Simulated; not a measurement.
**PbF2 (Pnma): the gap up the ladder of methods**

Aim: the gap of PbF2 (Pnma) at several levels of theory on one structure, with the time that each takes.

Main program and level: unnamed code; density functionals, hybrids and G0W0, plane waves, PAW.

The database entry behind the starting cell differs from later determinations by our own check (about 0.2 % short), so it need not match the best structure at ambient conditions.

**1. Set-up**

The structure is orthorhombic, space group Pnma (No. 62). The conventional cell has a = 6.427 Å, b = 3.891 Å, c = 7.636 Å, α = 90.00°, β = 90.00°, γ = 90.00°. Nearest to Pb lie 5 F at 2.48 to 2.57 Å. Nearest to F lie 4 Pb at 2.48 to 2.51 Å. F has 1 Pb at 2.57 Å nearest. Farther neighbours and most contacts between anions are not listed.

The cell and positions come from the Crystallography Open Database and are kept as given unless a step says otherwise. Spin-orbit coupling is left out unless a step names it. The default PAW set here is soft_2. Its files were made with PBE.

**2. LDA on the 4×6×4 mesh**

This step: DFT, LDA, plane waves, PAW.

input.yaml reads:

```yaml
crystal:
  lattice:
    - [6.42689, 0.0, 0.0]
    - [0.0, 3.89098, 0.0]
    - [0.0, 0.0, 7.63574]
  atoms:
    - { symbol: Pb, position: [0.756, 0.75, 0.103] }
    - { symbol: Pb, position: [0.244, 0.25, 0.897] }
    - { symbol: Pb, position: [0.744, 0.25, 0.603] }
    - { symbol: Pb, position: [0.256, 0.75, 0.397] }
    - { symbol: F, position: [0.142, 0.75, 0.085] }
    - { symbol: F, position: [0.858, 0.25, 0.915] }
    - { symbol: F, position: [0.358, 0.25, 0.585] }
    - { symbol: F, position: [0.642, 0.75, 0.415] }
    - { symbol: F, position: [0.551, 0.75, 0.814] }
    - { symbol: F, position: [0.449, 0.25, 0.186] }
    - { symbol: F, position: [0.949, 0.25, 0.314] }
    - { symbol: F, position: [0.051, 0.75, 0.686] }
kpoints:
  mp_grid: { grid: [4, 6, 4] }
  band_path:
    path:
      - [0.0, 0.0, 0.0]
      - [0.5, 0.0, 0.0]
      - [0.5, 0.5, 0.0]
      - [0.0, 0.5, 0.0]
      - [0.0, 0.0, 0.5]
      - [0.5, 0.0, 0.5]
      - [0.5, 0.5, 0.5]
      - [0.0, 0.5, 0.5]
    npoints: 1
hamiltonian:
  xc: lda
scf:
  occupations: { method: fixed }
  n_extra_bands: 8
output:
  forces: true
  stress: true
  eigenvalues: true
```

Command:

```console
$ dft run input.yaml --threads 3 --pin off --max-ram 64512MiB --backend cuda --events-out ev --progress --plain --runs-dir out --devices 1 --max-vram 24GiB  # rebuilt from the run's record
```

Numbers of over 12 decimals in the logs are rounded to 6 here.

Output:

```text
scf.n_extra_bands = 8 over 56 filled bands (N_el = 112.0): the run solves 64 bands
GPUs: using 1 of 1 available (devices: 1).
Engine: dft, x86_64-unknown-linux-gnu
Pseudopotentials: kind: paw
Pseudopotential: Pb, paw, valence charge 14, recommended cutoff 420 eV (normal), Pb.paw
Pseudopotential: F, paw, valence charge 7, recommended cutoff 420 eV (normal), F.paw
Functional definition: SPW92
  exchange = slater_x
  correlation = pw_c
device memory: the entry about to start is reckoned to put 4.6 GiB on a device that reports 73.4 GiB free (of which the cap on the GPU budget leaves the run 24.0 GiB)
GPU FFT provider: cuFFT
GPU libraries: cuBLAS 13.8.2, cuFFT 12.4.0, cuSOLVER 12.3.4
Crystal: 12 atoms, lattice volume = 190.946 Å³
Basis set: ecut = 420 eV, 3749 PW (Γ)
Bands: 64, of which v1, the nominal top of the filled ones, is band 56 counted from 1 (55 counted from 0)
Symmetry: 8 space group operations
Space group: Pnma (ITA 62), of the structure as read, at distance tolerance 5.8e-5 Å
k-points: 36 of 96
Non-local potential: Pb, projectors of the file, l = 0: 2, l = 1: 2, l = 2: 2, l = 3: 2
Non-local potential: F, projectors of the file, l = 0: 2, l = 1: 2, l = 2: 1
PAW form: soft (Blöchl's): semilocal exchange-correlation on the pseudo side does not see the compensation charge
PAW frozen core: Pb, regenerated for the run's functional, and the local potential with it (the file was generated under x = pbe(κ = 0.804, μ = 0.219515), c = pbe(β = 0.066725))
PAW frozen core: F, regenerated for the run's functional, and the local potential with it (the file was generated under x = pbe(κ = 0.804, μ = 0.219515), c = pbe(β = 0.066725))
PAW one-centre angular grid: Pb, 590 points (default); XC on 64 Gauss nodes
PAW one-centre angular grid: F, 110 points (default); XC on 64 Gauss nodes
Initial density: superposition of atomic densities (neutral atoms: chi_scale 0, normalization atom), corrected by the library's trained network
Initial wavefunctions: pseudopotential atomic-orbital guess
GPU buffer pool allocated for 65610 grid points (all kernels)
GPU transforms: local potential and band sums: pruned to the plane-wave sphere, on 45×27×54
Functional: x = slater, c = lda
SCF iter   1: F=—  HF=-52764.625172 eV  |F-HF|=—  |Δ(HF+E_count)|=         —  Δρ=2.13e-2  dr2=6.66e-1  ethr=1.77e-3  ⟨swp⟩=5.0  Hψ=7483  notcnv=0  defer=190
preconditioner: auto → Resta (q_TF=auto, 2.496 Å⁻¹)  ε∞=4.6  [insulator: Δε(μ)=3.867 eV  Ē_g=15.066 eV  n_scr=44 (ndim 8)  ℏωp=28.4 eV  f_vac=0.025  ε∞_Penn≈4.6]
SCF iter   2: F=—  HF=-52764.466356 eV  |F-HF|=—  |Δ(HF+E_count)|=   1.59e-1  Δρ=7.08e-3  dr2=3.53e-2  ethr=5.95e-4  ⟨swp⟩=2.7  Hψ=4714  notcnv=0  defer=200
SCF iter   3: F=—  HF=-52764.456296 eV  |F-HF|=—  |Δ(HF+E_count)|=   1.01e-2  Δρ=2.07e-3  dr2=5.35e-3  ethr=3.15e-5  ⟨swp⟩=2.0  Hψ=4256  notcnv=0  defer=210
SCF iter   4: F=—  HF=-52764.454718 eV  |F-HF|=—  |Δ(HF+E_count)|=   1.58e-3  Δρ=6.62e-4  dr2=5.84e-4  ethr=4.78e-6  ⟨swp⟩=2.0  Hψ=3976  notcnv=0  defer=210
SCF iter   5: F=—  HF=-52764.454730 eV  |F-HF|=—  |Δ(HF+E_count)|=   1.16e-5  Δρ=2.77e-4  dr2=1.03e-4  ethr=5.21e-7  ⟨swp⟩=2.0  Hψ=4209  notcnv=0  defer=200
SCF iter   6: F=—  HF=-52764.454293 eV  |F-HF|=—  |Δ(HF+E_count)|=   4.36e-4  Δρ=4.50e-5  dr2=2.81e-6  ethr=9.16e-8  ⟨swp⟩=2.0  Hψ=2844  notcnv=0  defer=163
SCF iter   7: F=—  HF=-52764.454769 eV  |F-HF|=—  |Δ(HF+E_count)|=   4.76e-4  Δρ=1.20e-5  dr2=2.61e-7  ethr=2.50e-9  ⟨swp⟩=2.0  Hψ=3172  notcnv=0  defer=142
SCF iter   8: F=-52764.454769 eV  HF=-52764.454769 eV  |F-HF|=0.00e0  |Δ(HF+E_count)|=   9.03e-8  Δρ=1.86e-6  dr2=7.18e-9  ethr=8.93e-11  ⟨swp⟩=11.1  Hψ=11230  notcnv=0
SCF 1 converged in 8 iterations: F = -52764.454769 eV  dr2 = 7.18e-9
[...]
device memory: the entry about to start is reckoned to put 3.3 GiB on a device that reports 72.9 GiB free (of which the cap on the GPU budget leaves the run 24.0 GiB)
NSCF: frozen V_eff on 8 k-points
SCF converged after 8 iterations
Free energy (F): -52764.454769 eV
Harris-Foulkes:  -52764.454769 eV  (|F-HF|=0.00e0)
Internal energy: -52764.454769 eV  (E = F + TS)
E sigma→0 (E₀):  -52764.454769 eV
Fermi energy:    5.637996 eV
--- Per-component energies (eV) ---
  E_band       = -423.609259
  E_kinetic    = 2776.444829
  E_local      = -8183.004697  (includes V_loc(G=0)·N_el)
  E_nonlocal   = 2022.286370
  E_hartree    = 3076.471044
  E_xc         = -1501.452907
  E_vxc        = -1342.008041  (∫ρ·V_xc dr)
  E_paw        = -41890.908950  (= ΣΔE_a)
  E_vpaw       = -1850.289153  (= ΣTr[D̂ρ^β])
  E_aug_tail   = 0.016188  (compensation charges beyond the density's cutoff)
  E_ewald      = -9064.901806
  E_core_change = 0.595159  (= ΣΔE_core)
  E_smearing   = -0.000000  (= −TS)
  E_closure    = -0.000000  (closes the sum)
  Σ components = -52764.454769   (vs F -52764.454769, Δ=0.00e0)
--- Forces (eV/Å), atoms counted from 1 ---
  atom   1  Pb    -0.01418797    -0.00000000    -0.05183491
  atom   2  Pb     0.01418797     0.00000000     0.05183491
  atom   3  Pb     0.01418797    -0.00000000    -0.05183491
  atom   4  Pb    -0.01418797     0.00000000     0.05183491
  atom   5  F     -0.13270773    -0.00000000    -0.42056960
  atom   6  F      0.13270773     0.00000000     0.42056960
  atom   7  F      0.13270773    -0.00000000    -0.42056960
  atom   8  F     -0.13270773     0.00000000     0.42056960
  atom   9  F     -0.06410750     0.00000000     0.23075951
  atom  10  F      0.06410750    -0.00000000    -0.23075951
  atom  11  F      0.06410750     0.00000000     0.23075951
  atom  12  F     -0.06410750    -0.00000000    -0.23075951
  max |Σ_I F_I| component: 5.55e-17 eV/Å
--- Stress (GPa, compression-positive) ---
       -5.716641      -0.000000       0.000000
       -0.000000      -6.128629      -0.000000
        0.000000      -0.000000      -6.916863
  P = ⅓ Tr σ = -6.2540 GPa (-62.540 kbar)
--- Band table (eV; the first three rows and the last of 36) ---
  k-point 0: bands = [... 52 lower, 4.2112, 5.1537, 5.3244, 5.6380, 9.8075, 10.5422, 11.4667, 11.4779, ... 4 higher]
  k-point 1: bands = [... 52 lower, 4.2590, 5.0916, 5.3582, 5.5054, 9.9881, 10.8620, 11.0524, 11.5536, ... 4 higher]
  k-point 2: bands = [... 52 lower, 4.6776, 4.6776, 5.4109, 5.4109, 10.4534, 10.4534, 11.6390, 11.6390, ... 4 higher]
  k-point 35: bands = [... 52 lower, 5.1556, 5.1556, 5.1556, 5.1556, 10.0859, 10.0859, 10.0859, 10.0859, ... 4 higher]
```

Elapsed: 4.2 s, on 1 × NVIDIA H100 80GB HBM3 (shared by 3 runs) with 3 threads of AMD EPYC 7R13 (Zen 3), shared host; peak memory 1 GiB; 7.8 s of CPU time.

Numbers from this step:

```yaml
pressure: -6.254 GPa
gap: 4.074 eV
valence_top_at: Γ
conduction_bottom_at: T
least_direct_gap: 4.170 eV
```

Over mesh and listed points the gap is 4.074 eV, from k = Γ to k = (0.000, 0.500, 0.500). The least direct gap found is 4.170 eV, at k = Γ. The pressure in this cell is -6 GPa; the cell is kept.

**3. PBE on the 4×6×4 mesh**

Levels along a band path and on the mesh show where this functional puts the band edges.

This step: DFT, PBE, plane waves, PAW.

input.yaml: that of step 2 with these lines changed.

```diff
@@ -22,15 +22,11 @@
     path:
-      - [0.0, 0.0, 0.0]
-      - [0.5, 0.0, 0.0]
-      - [0.5, 0.5, 0.0]
-      - [0.0, 0.5, 0.0]
-      - [0.0, 0.0, 0.5]
-      - [0.5, 0.0, 0.5]
-      - [0.5, 0.5, 0.5]
-      - [0.0, 0.5, 0.5]
-    npoints: 1
+      - [[0.0, 0.0, 0.0], [0.5, 0.0, 0.0], [0.5, 0.5, 0.0], [0.0, 0.5, 0.0], [0.0, 0.0, 0.0], [0.0, 0.0, 0.5], [0.5, 0.0, 0.5], [0.5, 0.5, 0.5], [0.0, 0.5, 0.5], [0.0, 0.0, 0.5]]
+      - [[0.5, 0.0, 0.0], [0.5, 0.0, 0.5]]
+      - [[0.0, 0.5, 0.0], [0.0, 0.5, 0.5]]
+      - [[0.5, 0.5, 0.0], [0.5, 0.5, 0.5]]
+    npoints: 10
 hamiltonian:
-  xc: lda
+  xc: pbe
 scf:
-  occupations: { method: fixed }
+  occupations: { method: fermi_dirac, width: 0.02 }
   n_extra_bands: 8
@@ -40 +36,5 @@
   eigenvalues: true
+  write_density: true
+  write_potential: true
+  elf: true
+  volumetric_format: npy
```

Output:

```text
[...]
GPUs: using 1 of 1 available (devices: 1).
[...]
GPU FFT provider: cuFFT
GPU libraries: cuBLAS 13.8.2, cuFFT 12.4.0, cuSOLVER 12.3.4
Crystal: 12 atoms, lattice volume = 190.946 Å³
Basis set: ecut = 420 eV, 3749 PW (Γ), exchange–correlation on 90×54×108 points (8 copies of the dense FFT grid, shifted against one another)
Bands: 64, of which v1, the nominal top of the filled ones, is band 56 counted from 1 (55 counted from 0)
Symmetry: 8 space group operations
[...]
k-points: 36 of 96
[...]
GPU buffer pool allocated for 65610 grid points (all kernels)
[...]
SCF iter   1: F=—  HF=-54098.146540 eV  |F-HF|=—  |Δ(HF+E_count)|=         —  Δρ=1.04e-3  dr2=9.57e-4  ethr=1.77e-3  ⟨swp⟩=6.4  Hψ=8852  notcnv=0
[...]
atom   7  F      0.08539019    -0.00000000    -0.42633948
  atom   8  F     -0.08539019     0.00000000     0.42633948
  atom   9  F     -0.12794731     0.00000000     0.17677094
  atom  10  F      0.12794731    -0.00000000    -0.17677094
  atom  11  F      0.12794731     0.00000000     0.17677094
  atom  12  F     -0.12794731    -0.00000000    -0.17677094
  max |Σ_I F_I| component: 5.55e-17 eV/Å
--- Stress (GPa, compression-positive) ---
        2.100646      -0.000000       0.000000
       -0.000000       1.833335       0.000000
        0.000000       0.000000       1.642599
  P = ⅓ Tr σ = 1.8589 GPa (18.589 kbar)
--- Band table (eV; the first three rows and the last of 36) ---
  k-point 0: bands = [... 52 lower, 4.6721, 5.6379, 5.7998, 6.1098, 10.4247, 11.1861, 12.0947, 12.1099, ... 4 higher]
  k-point 1: bands = [... 52 lower, 4.7211, 5.5661, 5.8341, 5.9834, 10.6050, 11.5069, 11.6741, 12.1897, ... 4 higher]
  k-point 2: bands = [... 52 lower, 5.1440, 5.1440, 5.8903, 5.8903, 11.0717, 11.0717, 12.2902, 12.2902, ... 4 higher]
  k-point 35: bands = [... 52 lower, 5.6326, 5.6326, 5.6326, 5.6326, 10.7036, 10.7036, 10.7036, 10.7036, ... 4 higher]
[key lines of the parts left out:]
SCF converged after 7 iterations
Free energy (F): -54098.151248 eV
Fermi energy:    8.217137 eV
```

Run time: 13 s. Hardware: 1 × NVIDIA H100 80GB HBM3 (shared by 3 runs) with 3 threads; peak memory 1.1 GiB; 8.1 s of CPU time.

This step gave:

* pressure: 1.859 GPa
* filled bands: 56
* gap: 4.227 eV
* valence top at: Γ
* conduction bottom at: T
* least direct gap: 4.315 eV

Over mesh and path the gap is 4.227 eV, from k = Γ to k = (0.000, 0.500, 0.500). The least direct gap found is 4.315 eV, at k = Γ. PBE against LDA: 4.227 − 4.074 = +0.153 eV, with the same mesh, files and cutoff, and both edges at the same k points.

**4. PBE+SOC on the 4×6×4 mesh**

This run has two-component orbitals with spin-orbit coupling.

This step: DFT, PBE with spin-orbit coupling, plane waves, PAW.

input.yaml, the sections that differ from step 3:

```yaml
kpoints:
  mp_grid: { grid: [4, 6, 4] }
  band_path:
    path:
      - [0.0, 0.0, 0.0]
      - [0.5, 0.0, 0.0]
      - [0.5, 0.5, 0.0]
      - [0.0, 0.5, 0.0]
      - [0.0, 0.0, 0.5]
      - [0.5, 0.0, 0.5]
      - [0.5, 0.5, 0.5]
      - [0.0, 0.5, 0.5]
    npoints: 1
scf:
  occupations: { method: fixed }
  n_extra_bands: 16
magnetization:
  noncollinear: true
  spin_orbit: true
output:
  forces: true
  stress: true
  eigenvalues: true
# crystal, hamiltonian: as in step 3
```

Output:

```text
[...]
GPUs: using 1 of 1 available (devices: 1).
[...]
non-collinear run that drives no moment, with spin-orbit: no starting moment large enough to seed its density (crystal.atoms[].spin), no starting occupations that ask for one, no magnetisation constraint and no magnetic field, so the semilocal B_xc is pinned to zero
[...]
k-point 1: bands = [... 108 lower, 5.8162, 5.8162, 5.9636, 5.9636, 10.1658, 10.1658, 10.6204, 10.6204, ... 12 higher]
  k-point 2: bands = [... 108 lower, 5.8727, 5.8727, 5.8727, 5.8727, 10.5032, 10.5032, 10.5032, 10.5032, ... 12 higher]
  k-point 35: bands = [... 108 lower, 5.6141, 5.6141, 5.6141, 5.6141, 10.2387, 10.2387, 10.2387, 10.2387, ... 12 higher]
[key lines of the parts left out:]
SCF converged after 9 iterations
Magnetization: |M| = 0.0000 μB,  M = (+0.0000, +0.0000, +0.0000) μB
Free energy (F): -54251.476352 eV
Fermi energy:    6.089126 eV
P = ⅓ Tr σ = 1.7254 GPa (17.254 kbar)
```

The job ended after 11 s (1 × NVIDIA H100 80GB HBM3 (shared by 3 runs) with 3 threads; peak memory 1.2 GiB; 20 s of CPU time).

Numbers from this step:

* pressure: 1.725 GPa
* gap: 3.818 eV
* valence top at: Γ
* conduction bottom at: T
* least direct gap: 3.926 eV

Over mesh and listed points the gap is 3.818 eV, from k = Γ to k = (0.000, 0.500, 0.500). The least direct gap found is 3.926 eV, at k = Γ. PBE+SOC against PBE: 3.818 − 4.227 = −0.409 eV, with the same mesh, set of files (read in its fully relativistic form for the spin-orbit run) and cutoff, and both edges at the same k points. The spin-orbit run sees mesh and listed points alone, so its gap is an upper bound: the coupling can move an edge off these points, and the change over the zone, its sign included where it is small, is not known.

**5. r2SCAN on the 4×6×4 mesh**

r2SCAN is a meta-GGA: it depends on the kinetic-energy density as well as on the density and its gradient.

This step: DFT, r2SCAN, plane waves, PAW.

input.yaml: that of step 4 with these lines changed.

```diff
@@ -32,9 +32,6 @@
 hamiltonian:
-  xc: pbe
+  xc: r2scan
 scf:
   occupations: { method: fixed }
-  n_extra_bands: 16
-magnetization:
-  noncollinear: true
-  spin_orbit: true
+  n_extra_bands: 8
 output:
```

Output:

```text
[...]
GPUs: using 1 of 1 available (devices: 1).
[...]
GPU FFT provider: cuFFT
GPU libraries: cuBLAS 13.8.2, cuFFT 12.4.0, cuSOLVER 12.3.4
Crystal: 12 atoms, lattice volume = 190.946 Å³
Basis set: ecut = 500 eV, 4831 PW (Γ), exchange–correlation on 192×120×240 points (64 copies of the dense FFT grid, shifted against one another)
[...]
k-point 0: bands = [... 52 lower, 4.1270, 5.2240, 5.3831, 5.7080, 10.4618, 11.3034, 12.2022, 12.2351, ... 4 higher]
  k-point 1: bands = [... 52 lower, 4.1894, 5.1348, 5.4206, 5.5846, 10.6457, 11.6301, 11.7536, 12.3192, ... 4 higher]
  k-point 2: bands = [... 52 lower, 4.6756, 4.6756, 5.4858, 5.4858, 11.1262, 11.1262, 12.4328, 12.4328, ... 4 higher]
  k-point 35: bands = [... 52 lower, 5.2168, 5.2168, 5.2168, 5.2168, 10.7692, 10.7692, 10.7692, 10.7692, ... 4 higher]
[key lines of the parts left out:]
SCF converged after 8 iterations
Free energy (F): -54168.601000 eV
Fermi energy:    5.708008 eV
P = ⅓ Tr σ = -1.6371 GPa (-16.371 kbar)
```

Elapsed: 7.8 s, on 1 × NVIDIA H100 80GB HBM3 (shared by 3 runs) with 3 threads; peak memory 1.2 GiB.

This step gave:

- pressure: -1.637 GPa
- gap: 4.705 eV
- valence top at: Γ
- conduction bottom at: T
- least direct gap: 4.754 eV

Over mesh and listed points the gap is 4.705 eV, from k = Γ to k = (0.000, 0.500, 0.500). The least direct gap found is 4.754 eV, at k = Γ. r2SCAN against PBE: 4.705 − 4.227 = +0.478 eV. The runs also differ in plane-wave cutoff (420 eV and 500 eV), so how much of this comes from the functional alone is not known.

**6. HSE06 on the 2×4×2 mesh**

HSE06 mixes in a quarter of exact exchange at short range.

This step: DFT, HSE06, plane waves, PAW.

input.yaml: that of step 5 with these lines changed.

```diff
@@ -19,3 +19,3 @@
 kpoints:
-  mp_grid: { grid: [4, 6, 4] }
+  mp_grid: { grid: [2, 4, 2] }
   band_path:
@@ -32,3 +32,3 @@
 hamiltonian:
-  xc: r2scan
+  xc: hse06
 scf:
```

Output:

```text
[...]
--- Band table (eV; the first three rows and the last of 12) ---
  k-point 0: bands = [... 52 lower, 3.1358, 4.6245, 4.7730, 5.1260, 10.7197, 11.5615, 12.5170, 12.5324, ... 4 higher]
  k-point 1: bands = [... 52 lower, 3.9031, 3.9031, 4.9038, 4.9038, 11.4110, 11.4110, 12.7378, 12.7378, ... 4 higher]
  k-point 2: bands = [... 52 lower, 3.8715, 4.3856, 4.7504, 4.8921, 11.2803, 12.1819, 12.2071, 12.4711, ... 4 higher]
  k-point 11: bands = [... 52 lower, 4.5993, 4.5993, 4.5993, 4.5993, 11.0262, 11.0262, 11.0262, 11.0262, ... 4 higher]
[key lines of the parts left out:]
Free energy (F): -54110.271807 eV
Fermi energy:    5.125959 eV
P = ⅓ Tr σ = -0.1672 GPa (-1.672 kbar)
```

Run time: 24 s. Hardware: 1 × NVIDIA H100 80GB HBM3 (shared by 3 runs) with 3 threads; peak memory 2 GiB; 49 s of CPU time.

Numbers from this step:

```
gap                     : 5.526 eV
valence top at          : Γ
conduction bottom at    : T
least direct gap        : 5.594 eV
exact-exchange fraction : 0.25
```

Over mesh and listed points the gap is 5.526 eV, from k = Γ to k = (0.000, 0.500, 0.500). The least direct gap found is 5.594 eV, at k = Γ. HSE06 against PBE: 5.526 − 4.227 = +1.299 eV. The runs also differ in mesh (4×6×4 and 2×4×2), so how much of this comes from the functional alone is not known. The program's warnings for this run: stress exchange threshold loose; stress scf threshold loose.

**7. PBE0 on the 2×4×2 mesh**

PBE0 mixes in a quarter of exact exchange at all distances.

This step: DFT, PBE0, plane waves, PAW.

input.yaml: that of step 6 with these lines changed.

```diff
@@ -32,3 +32,3 @@
 hamiltonian:
-  xc: hse06
+  xc: pbe0
 scf:
```

Output:

```text
[...]
GPUs: using 1 of 1 available (devices: 1).
[...]
GPU FFT provider: cuFFT
GPU libraries: cuBLAS 13.8.2, cuFFT 12.4.0, cuSOLVER 12.3.4
Crystal: 12 atoms, lattice volume = 190.946 Å³
Basis set: ecut = 420 eV, 3749 PW (Γ), exchange–correlation on 90×54×108 points (8 copies of the dense FFT grid, shifted against one another)
[...]
--- Band table (eV; the first three rows and the last of 12) ---
  k-point 0: bands = [... 52 lower, 2.7203, 4.2320, 4.3893, 4.7453, 11.0598, 11.9036, 12.8709, 12.8868, ... 4 higher]
  k-point 1: bands = [... 52 lower, 3.4992, 3.4992, 4.5206, 4.5206, 11.7578, 11.7578, 13.0924, 13.0924, ... 4 higher]
  k-point 2: bands = [... 52 lower, 3.4669, 3.9965, 4.3652, 4.5072, 11.6256, 12.5328, 12.5610, 12.8233, ... 4 higher]
  k-point 11: bands = [... 52 lower, 4.2120, 4.2120, 4.2120, 4.2120, 11.3707, 11.3707, 11.3707, 11.3707, ... 4 higher]
[key lines of the parts left out:]
Free energy (F): -54099.059115 eV
Fermi energy:    4.745292 eV
P = ⅓ Tr σ = -0.3532 GPa (-3.532 kbar)
```

Wall time 30 s (1 × NVIDIA H100 80GB HBM3 (shared by 3 runs) with 3 threads); peak memory 2 GiB.

This step gave:

* gap: 6.244 eV
* valence top at: Γ
* conduction bottom at: T
* least direct gap: 6.314 eV
* exact-exchange fraction: 0.25

Over mesh and listed points the gap is 6.244 eV, from k = Γ to k = (0.000, 0.500, 0.500). The least direct gap found is 6.314 eV, at k = Γ. PBE0 against HSE06: 6.244 − 5.526 = +0.718 eV, with the same mesh, files and cutoff, and both edges at the same k points. The program's warnings for this run: stress exchange threshold loose; stress scf threshold loose.

(Part 1 of 2 ends here.)

[Paths, hosts, dates, memory and timing lines, banners, echoed tables and standing remarks are left out of the program output.]

[Logs are printed without paths, hosts, clocks, repeated set-up lines and the standing remarks that a program may print on its own settings, such as how far it seeks lower states.]

[Runs of the session that timed out or met a known fault of the program may be left out.]

[Cells called generated may have been cut or substituted from an entry of the Crystallography Open Database or the Materials Project.]

[Hosts, paths, dates, database ids (printed as entryN), source tags and the programs' standing remarks are cut or masked in the printed files.]

[Where an RPA ε∞ is given, it is that of the G0W0 mesh and is not shown converged in it. Names of k-points follow the symmetry that the program found, which can be lower than the space group named. Band edges on a path are those of the sampled points; other points can move an edge, and change direct to indirect where valleys lie close.]

[Hybrid gaps are those of their k-mesh and are not shown converged in it.]
